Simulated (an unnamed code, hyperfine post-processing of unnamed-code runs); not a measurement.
## Fermi-contact shifts in CrCuO2

Wanted: contact shifts and dipolar anisotropies of 17O and 63Cu in paramagnetic CrCuO2 at 320 K.

Method: DFT, PBEsol+U, plane-wave PAW, default files (PAW set soft_2), collinear spin, scalar-relativistic, in the unnamed code.

## 1. The structure

It takes space group P6_3/mmc (No. 194, hexagonal). Conventional cell: a = 2.974 Å, b = 2.974 Å, c = 11.400 Å, α = 90.00°, β = 90.00°, γ = 120.00°. Cu has 2 O at 1.84 Å nearest. Nearest to Cr lie 6 O at 1.99 Å. O has 1 Cu at 1.84 Å and 3 Cr at 1.99 Å nearest. Farther neighbours and most contacts between anions are not listed.

The cell is an entry of the Crystallography Open Database; it need not be the form that is stable at ambient conditions. The atoms were relaxed beforehand at this level of theory at fixed cell, with all moments parallel.

## 2. The ferromagnetic state

The hyperfine field is read from the state with all Cr moments parallel, which stands for the saturated paramagnet. A Hubbard U holds the open shell closer to the ion than the plain functional does, which changes how much spin reaches the ligands.

The input, input.yaml:

```yaml
crystal:
  lattice:
    - [2.974, 0.0, 0.0]
    - [-1.487, 2.5755595509, 0.0]
    - [0.0, 0.0, 11.4]
  atoms:
    - { symbol: Cu, position: [0.6666666667, 0.3333333333, 0.75] }
    - { symbol: Cu, position: [0.3333333333, 0.6666666667, 0.25] }
    - { symbol: Cr, position: [0.0, 0.0, 0.5], spin: 3.0 }
    - { symbol: Cr, position: [0.0, 0.0, 0.0], spin: 3.0 }
    - { symbol: O, position: [0.6666666667, 0.3333333333, 0.911071841] }
    - { symbol: O, position: [0.3333333333, 0.6666666667, 0.411071841] }
    - { symbol: O, position: [0.6666666667, 0.3333333333, 0.588928159] }
    - { symbol: O, position: [0.3333333333, 0.6666666667, 0.088928159] }
magnetization:
  spin_polarized: true
kpoints:
  mp_grid: { grid: [9, 9, 2] }
scf:
  lower_state_search: "off"
  occupations: { method: fermi_dirac, width: 0.02 }
hamiltonian:
  xc: pbesol
  hubbard: [{ species: Cr, l: d, u_eff: 4.5 }]
output:
  efg:
    contact_densities: true
    quadrupole_moments_barn: { Cu: -0.22, Cr: -0.15, O: -0.02558 }
  forces: false
  write_density: true
  write_potential: true
  elf: true
  volumetric_format: npy
```

On the command line:

```sh
> dft run input.yaml --threads 4 --pin off --max-ram 8192MiB --backend cpu --events-out ev --progress --plain --runs-dir out
```

Numbers of over 12 decimals in the logs are rounded to 6 here.

The log of the run:

```text
[a pick of lines, long numbers rounded; other set-up, energy and force rows are left out]
Functional definition: PBEsol
Crystal: 8 atoms, lattice volume = 87.321 Å³
Basis set: ecut = 420 eV, 1683 PW (Γ)
Symmetry: 24 space group operations
Magnetic group: BNS 194.263 (UNI 1493), of the structure as read, at distance tolerance 4.4e-5 Å
k-points: 24 of 162
Functional: x = pbesol(κ = 0.804, μ = 0.123457), c = pbesol(β = 0.046)
SCF iter   1: F=—  HF=-22112.481378 eV  |F-HF|=—  |Δ(HF+E_count)|=         —  Δρ=5.04e-2 (↑4.57e-2 ↓5.04e-2)  dr2=2.25e0  dr2_m=1.16e0  M=6.000 μB ∫|m|=6.985 μB  β_m=0.30  ethr=2.49e-3  ⟨swp⟩=1.0  Hψ=11822  notcnv=0
preconditioner: auto → Resta (q_TF=auto, 2.742 Å⁻¹)  ε∞=8.8  [insulator: Δε(μ)=0.540 eV  Ē_g=10.856 eV  σ=0.020 eV  W_gap=1.00  n_scr=38 (ndim 8)  ℏωp=30.3 eV  f_vac=0.000  D(μ)=0.00/eV (n_scr^D=0)  ε∞_Penn≈8.8]
SCF iter   2: F=—  HF=-22113.804659 eV  |F-HF|=—  |Δ(HF+E_count)|=    1.32e0  Δρ=3.64e-2 (↑3.55e-2 ↓3.64e-2)  dr2=1.02e0  dr2_m=6.48e-1  M=6.000 μB ∫|m|=6.961 μB  β_m=0.30  ethr=2.49e-3  ⟨swp⟩=2.1  Hψ=3544  notcnv=0
SCF iter   3: F=—  HF=-22114.607133 eV  |F-HF|=—  |Δ(HF+E_count)|=   8.02e-1  Δρ=2.51e-2 (↑2.51e-2 ↓2.22e-2)  dr2=2.30e-1  dr2_m=3.78e-1  M=6.000 μB ∫|m|=6.965 μB  β_m=0.30  ethr=1.13e-3  ⟨swp⟩=2.0  Hψ=4157  notcnv=0  defer=278
SCF iter   4: F=—  HF=-22115.000401 eV  |F-HF|=—  |Δ(HF+E_count)|=   3.93e-1  Δρ=1.72e-2 (↑1.72e-2 ↓1.66e-2)  dr2=2.06e-1  dr2_m=1.71e-1  M=6.000 μB ∫|m|=6.893 μB  β_m=0.65  ethr=2.56e-4  ⟨swp⟩=2.1  Hψ=2973  notcnv=0  defer=278
SCF iter   5: F=—  HF=-22115.527490 eV  |F-HF|=—  |Δ(HF+E_count)|=   5.27e-1  Δρ=1.25e-2 (↑1.25e-2 ↓1.19e-2)  dr2=3.26e-1  dr2_m=2.89e-3  M=6.000 μB ∫|m|=6.691 μB  β_m=0.51  ethr=2.29e-4  ⟨swp⟩=3.0  Hψ=5836  notcnv=0  defer=276
SCF iter   6: F=—  HF=-22115.449293 eV  |F-HF|=—  |Δ(HF+E_count)|=   7.82e-2  Δρ=4.45e-3 (↑3.51e-3 ↓4.45e-3)  dr2=2.76e-2  dr2_m=3.85e-3  M=6.000 μB ∫|m|=6.666 μB  β_m=0.54  ethr=2.29e-4  ⟨swp⟩=2.6  Hψ=5294  notcnv=0  defer=266
SCF iter   7: F=—  HF=-22115.447640 eV  |F-HF|=—  |Δ(HF+E_count)|=   1.65e-3  Δρ=2.46e-3 (↑2.46e-3 ↓1.31e-3)  dr2=1.00e-2  dr2_m=2.21e-3  M=6.000 μB ∫|m|=6.625 μB  β_m=0.61  ethr=3.07e-5  ⟨swp⟩=2.4  Hψ=4374  notcnv=0  defer=270
SCF iter   8: F=—  HF=-22115.447865 eV  |F-HF|=—  |Δ(HF+E_count)|=   2.24e-4  Δρ=5.62e-4 (↑5.00e-4 ↓5.62e-4)  dr2=7.59e-4  dr2_m=1.05e-4  M=6.000 μB ∫|m|=6.584 μB  β_m=0.81  ethr=1.11e-5  ⟨swp⟩=2.3  Hψ=3962  notcnv=0  defer=270
SCF iter   9: F=—  HF=-22115.447884 eV  |F-HF|=—  |Δ(HF+E_count)|=   1.92e-5  Δρ=2.15e-4 (↑2.15e-4 ↓8.65e-5)  dr2=6.01e-5  dr2_m=8.49e-6  M=6.000 μB ∫|m|=6.567 μB  β_m=0.90  ethr=8.43e-7  ⟨swp⟩=2.1  Hψ=3788  notcnv=0  defer=270
SCF iter  10: F=—  HF=-22115.447896 eV  |F-HF|=—  |Δ(HF+E_count)|=   1.21e-5  Δρ=9.27e-5 (↑9.27e-5 ↓8.91e-5)  dr2=1.80e-5  dr2_m=1.08e-7  M=6.000 μB ∫|m|=6.563 μB  β_m=0.95  ethr=6.68e-8  ⟨swp⟩=2.1  Hψ=3816  notcnv=0  defer=270
SCF iter  11: F=—  HF=-22115.447895 eV  |F-HF|=—  |Δ(HF+E_count)|=   8.89e-7  Δρ=2.74e-5 (↑2.74e-5 ↓2.44e-5)  dr2=1.73e-6  dr2_m=1.62e-8  M=6.000 μB ∫|m|=6.563 μB  β_m=0.84  ethr=2.00e-8  ⟨swp⟩=2.2  Hψ=3768  notcnv=0  defer=270
SCF iter  12: F=—  HF=-22115.447894 eV  |F-HF|=—  |Δ(HF+E_count)|=   4.22e-7  Δρ=1.40e-5 (↑1.40e-5 ↓8.81e-6)  dr2=2.13e-7  dr2_m=2.95e-8  M=6.000 μB ∫|m|=6.563 μB  β_m=0.92  ethr=1.92e-9  ⟨swp⟩=2.0  Hψ=3926  notcnv=0  defer=270
iter 13 met the thresholds in force, and the SCF goes on: an eigenvalue changes by 0.65 meV, over its tolerance of 0.50 meV (output.eigenvalues, Limitations)
SCF iter  13: F=-22115.447894 eV  HF=-22115.447895 eV  |F-HF|=1.87e-8  |Δ(HF+E_count)|=   4.17e-8  Δρ=3.10e-6 (↑3.10e-6 ↓2.77e-6)  dr2=2.05e-8  dr2_m=1.32e-9  M=6.000 μB ∫|m|=6.563 μB  β_m=0.95  ethr=1.11e-10  ⟨swp⟩=8.2  Hψ=8182  notcnv=0
iter 14 met the thresholds in force, and the SCF goes on: an eigenvalue changes by 0.24 meV, over its tolerance of 0.07 meV (output.eigenvalues, Limitations)
SCF iter  14: F=-22115.447894 eV  HF=-22115.447895 eV  |F-HF|=7.45e-9  |Δ(HF+E_count)|=   3.12e-9  Δρ=2.36e-6 (↑2.36e-6 ↓1.77e-6)  dr2=8.82e-9  dr2_m=2.86e-10  M=6.000 μB ∫|m|=6.563 μB  β_m=1.00  ethr=2.27e-11  ⟨swp⟩=1.0  Hψ=7136  notcnv=0
SCF iter  15: F=-22115.447894 eV  HF=-22115.447895 eV  |F-HF|=2.04e-7  |Δ(HF+E_count)|=   3.21e-8  Δρ=8.92e-6 (↑8.92e-6 ↓7.74e-6)  dr2=1.79e-7  dr2_m=6.41e-10  M=6.000 μB ∫|m|=6.563 μB  β_m=1.00  ethr=9.80e-12  ⟨swp⟩=2.4  Hψ=4734  notcnv=0  κ⁻¹=1.0e0(r=1)
SCF iter  16: F=-22115.447895 eV  HF=-22115.447895 eV  |F-HF|=3.13e-9  |Δ(HF+E_count)|=   3.25e-8  Δρ=1.15e-6 (↑1.15e-6 ↓8.36e-7)  dr2=2.95e-9  dr2_m=5.49e-11  M=6.000 μB ∫|m|=6.563 μB  ethr=9.80e-12  ⟨swp⟩=1.0  Hψ=7689  notcnv=0
SCF 1 converged in 16 iterations: F = -22115.447895 eV  dr2 = 2.95e-9
SCF converged after 16 iterations
an eigenvalue changed by more than its tolerance at an iteration that met the thresholds in force, so the SCF went on 2 times, its first undamped step at iteration 14: the last check found none over its tolerance
Magnetization: 6.0000 μB (48.0000 up, 42.0000 down)
Absolute magnetization: 6.5657 μB (∫|ρ↑−ρ↓|, with the PAW one-centre terms)
Per-site moments (μB) at R_I (Å): [(-0.016203, 0.757440), (-0.016203, 0.757440), (2.516090, 0.822519), (2.516090, 0.822519), (-0.053011, 0.757440), (-0.053011, 0.757440), (-0.053011, 0.757440), (-0.053011, 0.757440)]
Free energy (F): -22115.447895 eV
Fermi energy:    12.090592 eV
--- PAW observables at the nuclei: V_zz in 10²¹ V/m², potentials from the cell's mean, atoms counted from 1 ---
  atom   1  Cu V_zz =    -5.236572   η = 0.0000   by run symmetry: allowed   C_q = +27.8563 MHz
            electrostatic potential = -3757.505007 V   contact ρ = 147252.995561 e/Å³   contact ρ_s (e/Å³): all electrons +1.301134, valence +1.222555
  atom   2  Cu V_zz =    -5.236572   η = 0.0000   by run symmetry: allowed   C_q = +27.8563 MHz
            electrostatic potential = -3757.505007 V   contact ρ = 147252.995561 e/Å³   contact ρ_s (e/Å³): all electrons +1.301134, valence +1.222555
  atom   3  Cr V_zz =    +1.730197   η = 0.0000   by run symmetry: allowed   C_q = -6.2754 MHz
            electrostatic potential = -2858.747847 V   contact ρ = 76139.538538 e/Å³   contact ρ_s (e/Å³): all electrons -1.826175, valence +3.991282
  atom   4  Cr V_zz =    +1.730197   η = 0.0000   by run symmetry: allowed   C_q = -6.2754 MHz
            electrostatic potential = -2858.747847 V   contact ρ = 76139.538538 e/Å³   contact ρ_s (e/Å³): all electrons -1.826175, valence +3.991282
  atom   5  O  V_zz =    +3.052815   η = 0.0000   by run symmetry: allowed   C_q = -1.8882 MHz
            electrostatic potential = -624.761545 V   contact ρ = 2142.336863 e/Å³   contact ρ_s (e/Å³): all electrons -0.316155, valence -0.411374
  atom   6  O  V_zz =    +3.052815   η = 0.0000   by run symmetry: allowed   C_q = -1.8882 MHz
            electrostatic potential = -624.761545 V   contact ρ = 2142.336863 e/Å³   contact ρ_s (e/Å³): all electrons -0.316155, valence -0.411374
  atom   7  O  V_zz =    +3.052815   η = 0.0000   by run symmetry: allowed   C_q = -1.8882 MHz
            electrostatic potential = -624.761545 V   contact ρ = 2142.336863 e/Å³   contact ρ_s (e/Å³): all electrons -0.316155, valence -0.411374
  atom   8  O  V_zz =    +3.052815   η = 0.0000   by run symmetry: allowed   C_q = -1.8882 MHz
            electrostatic potential = -624.761545 V   contact ρ = 2142.336863 e/Å³   contact ρ_s (e/Å³): all electrons -0.316155, valence -0.411374
--- Band table (eV; the first three rows and the last of 48) ---
  k-point 0 ↑: bands = ["-99.8481", "-99.8463", "-61.6286", "-61.6278", "-57.5612", "-57.5611", "-57.2961", "-57.2961", "-57.2961", "-57.2961", "-33.0542", "-33.0541", "-33.0070", "-33.0070", "-33.0070", "-33.0070", "-8.4259", "-8.2869", "-7.0724", "-6.8519", "2.7870", "3.6765", "5.6234", "5.6234", "5.7012", "5.7012", "5.9061", "7.7612", "7.7808", "7.9502", "8.2164", "8.2164", "8.3192", "8.3192", "8.3557", "8.3557", "9.0315", "9.0315", "9.1212", "9.7311", "9.7311", "9.7406", "9.7406", "9.7706", "10.0995", "10.0995", "10.7841", "10.7841", "13.8889", "14.3885", "14.3885", "14.6091", "14.6091", "15.1251", "16.7041", "18.1447", "20.0223", "20.0286"]
  k-point 1 ↑: bands = ["-99.8472", "-99.8472", "-61.6282", "-61.6282", "-57.5612", "-57.5612", "-57.2961", "-57.2961", "-57.2961", "-57.2961", "-33.0541", "-33.0541", "-33.0070", "-33.0070", "-33.0070", "-33.0070", "-8.3613", "-8.3613", "-6.9576", "-6.9576", "3.1537", "3.1537", "5.6612", "5.6612", "5.6612", "5.6612", "6.7821", "6.7821", "7.8633", "7.8633", "8.2317", "8.2317", "8.2317", "8.2317", "8.6825", "8.6825", "8.6825", "8.6825", "9.5950", "9.5950", "9.7358", "9.7358", "9.7358", "9.7358", "10.4866", "10.4866", "10.4866", "10.4866", "14.3335", "14.3335", "14.5034", "14.5034", "14.5034", "14.5034", "17.6283", "17.6283", "19.9391", "19.9391"]
  k-point 2 ↑: bands = ["-99.8478", "-99.8462", "-61.6242", "-61.6236", "-57.5611", "-57.5609", "-57.2976", "-57.2975", "-57.2965", "-57.2965", "-33.0504", "-33.0503", "-33.0293", "-33.0292", "-33.0119", "-33.0119", "-8.2981", "-8.1568", "-7.0644", "-6.8495", "2.9813", "3.8630", "4.9607", "5.2591", "5.7683", "5.8554", "6.6469", "7.4629", "7.4907", "7.7037", "7.9019", "8.0415", "8.0734", "8.1807", "8.5489", "8.7155", "9.1019", "9.2761", "9.3214", "9.6984", "9.7047", "9.7340", "9.8019", "9.8089", "10.0810", "10.0919", "10.7725", "10.8136", "13.8401", "14.1478", "14.2944", "14.3467", "14.5669", "15.3418", "17.2616", "18.7007", "20.3068", "20.6320"]
  k-point 23 ↓: bands = ["-99.8693", "-99.8693", "-58.5039", "-58.5039", "-57.5896", "-57.5896", "-57.3243", "-57.3243", "-57.3243", "-57.3243", "-30.1366", "-30.1366", "-30.1365", "-30.1365", "-29.9205", "-29.9205", "-7.0403", "-7.0403", "-6.8748", "-6.8748", "5.2869", "5.2869", "5.9177", "5.9177", "5.9750", "5.9750", "6.2494", "6.2494", "7.1883", "7.1883", "7.2030", "7.2030", "9.7596", "9.7596", "9.7725", "9.7725", "10.0687", "10.0687", "10.3031", "10.3031", "11.1792", "11.1792", "15.2982", "15.2982", "15.5334", "15.5334", "15.5996", "15.5996", "15.6825", "15.6825", "16.2234", "16.2234", "16.9836", "16.9836", "17.3701", "17.3701", "20.2993", "20.2993"]
Occupation matrices written to <dir>
```

It took 16 s on 4 threads of Arm Neoverse N1, shared host; peak memory 0.68 GiB; 57 s of CPU time.

The cell holds 6.00 μB on 2 Cr, so S = 1.50. The contact field is B = (2μ₀/3) μB ρ_s, 7.769 T for 1 e/Å³, and A_iso = γB/(2πS) sums over all ions. The valence part leaves out the polarisation of the shells that the files keep in the core (H has none; for Li and Na most or all inner electrons count as valence):

```tsv
site	atom	atoms in cell	links to Cr	field (T)	valence part (T)	A_iso (MHz)
O	5	4	bonded to 3 Cr at 1.99 Å	-2.46	-3.20	9.46
Cu	1	2	6 Cr through links of 121° (6)	10.1	9.50	76.2
```

Spin density in the ac plane at fractional y = 0.333, with atoms of Cu and O within 0.2 Å of it.

Values in e/Å³, 24 rows by 15 columns, each cell a mean:
```
 0.09  0.16  0.24  0.24  0.16  0.09  0.04  0.02 -0.01 -0.02 -0.03 -0.02 -0.01  0.02  0.04
 0.03  0.05  0.07  0.07  0.05  0.03  0.01 -0.02 -0.06 -0.09 -0.10 -0.09 -0.06 -0.02  0.01
 0.00  0.01  0.01  0.01  0.01  0.00 -0.01 -0.02 -0.03 -0.02  0.01 -0.02 -0.03 -0.02 -0.01
 0.00  0.00  0.00  0.00  0.00  0.00  0.00  0.00  0.01  0.01  0.02  0.01  0.00  0.00  0.00
 0.00  0.00  0.00  0.00  0.00  0.00  0.00  0.00  0.00  0.00  0.00  0.00  0.00  0.00  0.00
 0.00  0.00  0.00  0.00  0.00  0.00  0.00  0.00 -0.01 -0.05 -0.07 -0.05 -0.01  0.00  0.00
 0.00  0.00  0.00  0.00  0.00  0.00  0.00  0.00 -0.01 -0.03 -0.04 -0.03 -0.01  0.00  0.00
 0.00  0.00  0.00  0.00  0.00  0.00  0.00  0.00  0.00  0.01  0.01  0.01  0.00  0.00  0.00
 0.00  0.00  0.00  0.00  0.00  0.00  0.00  0.00  0.00  0.01  0.03  0.01  0.00  0.00  0.00
 0.01  0.02  0.03  0.03  0.02  0.01  0.00 -0.02 -0.06 -0.07 -0.05 -0.07 -0.06 -0.02  0.00
 0.05  0.09  0.13  0.13  0.09  0.05  0.02 -0.01 -0.03 -0.06 -0.07 -0.06 -0.04  0.00  0.02
 0.12  0.19  0.26  0.26  0.19  0.12  0.07  0.03  0.01  0.00 -0.01  0.00  0.01  0.03  0.07
 0.09  0.10  0.09  0.09  0.10  0.09  0.07  0.04  0.02  0.01  0.01  0.01  0.02  0.04  0.07
 0.03  0.03  0.02  0.02  0.03  0.03  0.02  0.02  0.01  0.01  0.01  0.01  0.01  0.02  0.02
 0.00  0.00  0.01  0.01  0.00  0.00  0.00  0.00  0.00  0.00  0.00  0.00  0.00  0.00  0.00
 0.00  0.00  0.00  0.00  0.00  0.00  0.00  0.00  0.00  0.00  0.00  0.00  0.00  0.00  0.00
 0.00  0.00  0.00  0.00  0.00  0.00  0.00  0.00  0.00  0.00  0.00  0.00  0.00  0.00  0.00
 0.00  0.00  0.00  0.00  0.00  0.00  0.00  0.00  0.00  0.00  0.00  0.00  0.00  0.00  0.00
 0.00  0.00  0.00  0.00  0.00  0.00  0.00  0.00  0.00  0.00  0.00  0.00  0.00  0.00  0.00
 0.00  0.00  0.00  0.00  0.00  0.00  0.00  0.00  0.00  0.00  0.00  0.00  0.00  0.00  0.00
 0.00  0.00  0.00  0.00  0.00  0.00  0.00  0.00  0.00  0.00  0.00  0.00  0.00  0.00  0.00
 0.01  0.01  0.01  0.01  0.01  0.01  0.01  0.00  0.00  0.00  0.00  0.00  0.00  0.01  0.01
 0.05  0.05  0.04  0.04  0.05  0.05  0.04  0.03  0.02  0.01  0.01  0.01  0.02  0.03  0.04
 0.12  0.16  0.17  0.17  0.16  0.12  0.08  0.04  0.02  0.01  0.01  0.01  0.02  0.04  0.08
```
Columns run along a (3.0 Å), rows up along c (11.4 Å). Atoms in or near the plane, at fractional coordinates: Cu at (0.67, 0.75), O at (0.67, 0.91), O at (0.67, 0.59).

## 3. Reversing single moments

Above the ordering point the moments are not free: their couplings set the Weiss constant, which scales every shift. Reversing one ion measures these couplings, and shows at once how much of each shift that ion sends.

input.yaml, the sections that differ from step 2:

```yaml
crystal:
  lattice:
    - [2.974, 0.0, 0.0]
    - [-1.487, 2.5755595509, 0.0]
    - [0.0, 0.0, 11.4]
  atoms:
    - { symbol: Cu, position: [0.6666666667, 0.3333333333, 0.75] }
    - { symbol: Cu, position: [0.3333333333, 0.6666666667, 0.25] }
    - { symbol: Cr, position: [0.0, 0.0, 0.5], spin: -2.5 }
    - { symbol: Cr, position: [0.0, 0.0, 0.0], spin: 2.5 }
    - { symbol: O, position: [0.6666666667, 0.3333333333, 0.911071841] }
    - { symbol: O, position: [0.3333333333, 0.6666666667, 0.411071841] }
    - { symbol: O, position: [0.6666666667, 0.3333333333, 0.588928159] }
    - { symbol: O, position: [0.3333333333, 0.6666666667, 0.088928159] }
output:
  efg:
    contact_densities: true
    quadrupole_moments_barn: { Cu: -0.22, Cr: -0.15, O: -0.02558 }
  forces: false
# magnetization, kpoints, scf, hamiltonian: as in step 2
```

The log of the run:

```text
[a pick of lines, long numbers rounded; other set-up, energy and force rows are left out]
[...]
atom   1  Cu V_zz =    -5.224399   η = 0.0000   by run symmetry: allowed   C_q = +27.7916 MHz
[...]
atom   2  Cu V_zz =    -5.224399   η = 0.0000   by run symmetry: allowed   C_q = +27.7916 MHz
[...]
atom   3  Cr V_zz =    +1.745120   η = 0.0000   by run symmetry: allowed   C_q = -6.3295 MHz
[...]
atom   4  Cr V_zz =    +1.745119   η = 0.0000   by run symmetry: allowed   C_q = -6.3295 MHz
[...]
atom   5  O  V_zz =    +3.051817   η = 0.0000   by run symmetry: allowed   C_q = -1.8876 MHz
[...]
atom   6  O  V_zz =    +3.051818   η = 0.0000   by run symmetry: allowed   C_q = -1.8876 MHz
[...]
atom   7  O  V_zz =    +3.051818   η = 0.0000   by run symmetry: allowed   C_q = -1.8876 MHz
[...]
atom   8  O  V_zz =    +3.051817   η = 0.0000   by run symmetry: allowed   C_q = -1.8876 MHz
[...]
Occupation matrices written to <dir>
```

Run time: 14 s. Hardware: 4 threads; peak memory 0.66 GiB.

The parallel state has -22115.4479 eV at zero smearing. Each flip reverses one ion with all its periodic images. It gives an energy and, by half the change of the contact field, the share of that set of ions in each shift at 320 K (ppm; atoms of one site can get unlike shares):

```tsv
atom reversed	energy (eV)	change (meV)	O	Cu
Cr3	-22115.4484	-0.5	-9310 / 721	17700
```

In mean-field theory Θ = ΔE (S + 1) / (6 S k_B): Θ = -2 K. Couplings between an ion and its own images are missing, and in this cell images lie no farther than 1.2 times the shortest distance between magnetic ions, so couplings that may matter are lost and this Θ is not relied on. Θ = 0 is used for the shifts.

## 4. Other levels of theory

Spin transfer to the ligands hangs on how far the functional delocalises the open shell, so other levels show how much the fields depend on it.

Contact fields (T) with all moments parallel; times on 4 threads of Arm Neoverse N1, shared host.

```tsv
level	moment (μB)	time	O	Cu
PBEsol +U Cr 4.5 eV	6.00	16 s	-2.46	10.1
PBEsol	6.00	9.2 s	-0.550	16.9
PBEsol +U Cr 2.5 eV	6.00	13 s	-1.68	12.5
```

## 5. From fields to shifts

The shift is δ = B · g μB (S + 1) / (3 k_B (T − Θ)) with g = 2; at 320 K and Θ = 0 K one tesla gives 3499 ppm. The anisotropy is a sum over point dipoles on the Cr ions, scaled alike; on atoms bound to Cr, spin in their own p shell adds an anisotropy that this leaves out.

```tsv
site	nucleus	δ_iso (ppm)	reduced anisotropy (ppm)	asymmetry
O	17O	-8590	-1320	0.00
Cu	63Cu	35400	1760	0.00
```

The reduced anisotropy is δ_zz − δ_iso, with zz the principal value farthest from δ_iso. The Weiss constant adds its own doubt: exchange couplings from semilocal functionals with a U can miss even their sign, and a Θ lower by 100 K would lower every shift by 24 %.

## 6. Outcome

```yaml
spin_of_cr: 1.50
weiss_constant_mean_field_rough_not_used: -2 K
17o_contact_shift_at_320_k_theta_0_k: -8590 ppm
63cu_contact_shift_at_320_k_theta_0_k: 35400 ppm
```

What this shows: At 320 K the Cr moments shift 17O on O by -8590 ppm and 63Cu on Cu by 35400 ppm, scaled with a pure Curie law. No measured Weiss constant is at hand, and the one from single flips is too rough to scale with, so the shifts are given for a pure Curie law; each 30 K of Θ would move them by about 9 %. Over the levels shown that keep the moment, the field at O runs from -2.46 T (PBEsol +U Cr 4.5 eV) to -0.550 T (PBEsol). 2 further runs of this session (trial settings, or flips that did not finish) are not shown. All this holds only well above the ordering temperature and the strongest exchange, neither of which is computed. The orbital (chemical) shift and the pseudocontact shift from g anisotropy are not included. For anions bound to the magnetic ion the point-dipole anisotropy lacks the spin in their own p orbitals, and their lines are broad and relax fast. On O total and valence fields differ by over a quarter of the total (by up to 0.30 times the total); that core part hangs on the functional and on the program's treatment of the cores, and where it exceeds the total neither size nor sign of the shift is settled. The dipole sum is for a spherical crystallite; bulk susceptibility, which broadens real lines, and quadrupolar couplings are left out.

[Logs are printed without paths, hosts, clocks, repeated set-up lines and the standing remarks that a program may print on its own settings, such as how far it seeks lower states.]

[Hosts, paths, dates, database ids (printed as entryN), source tags and the programs' standing remarks are cut or masked in the printed files.]
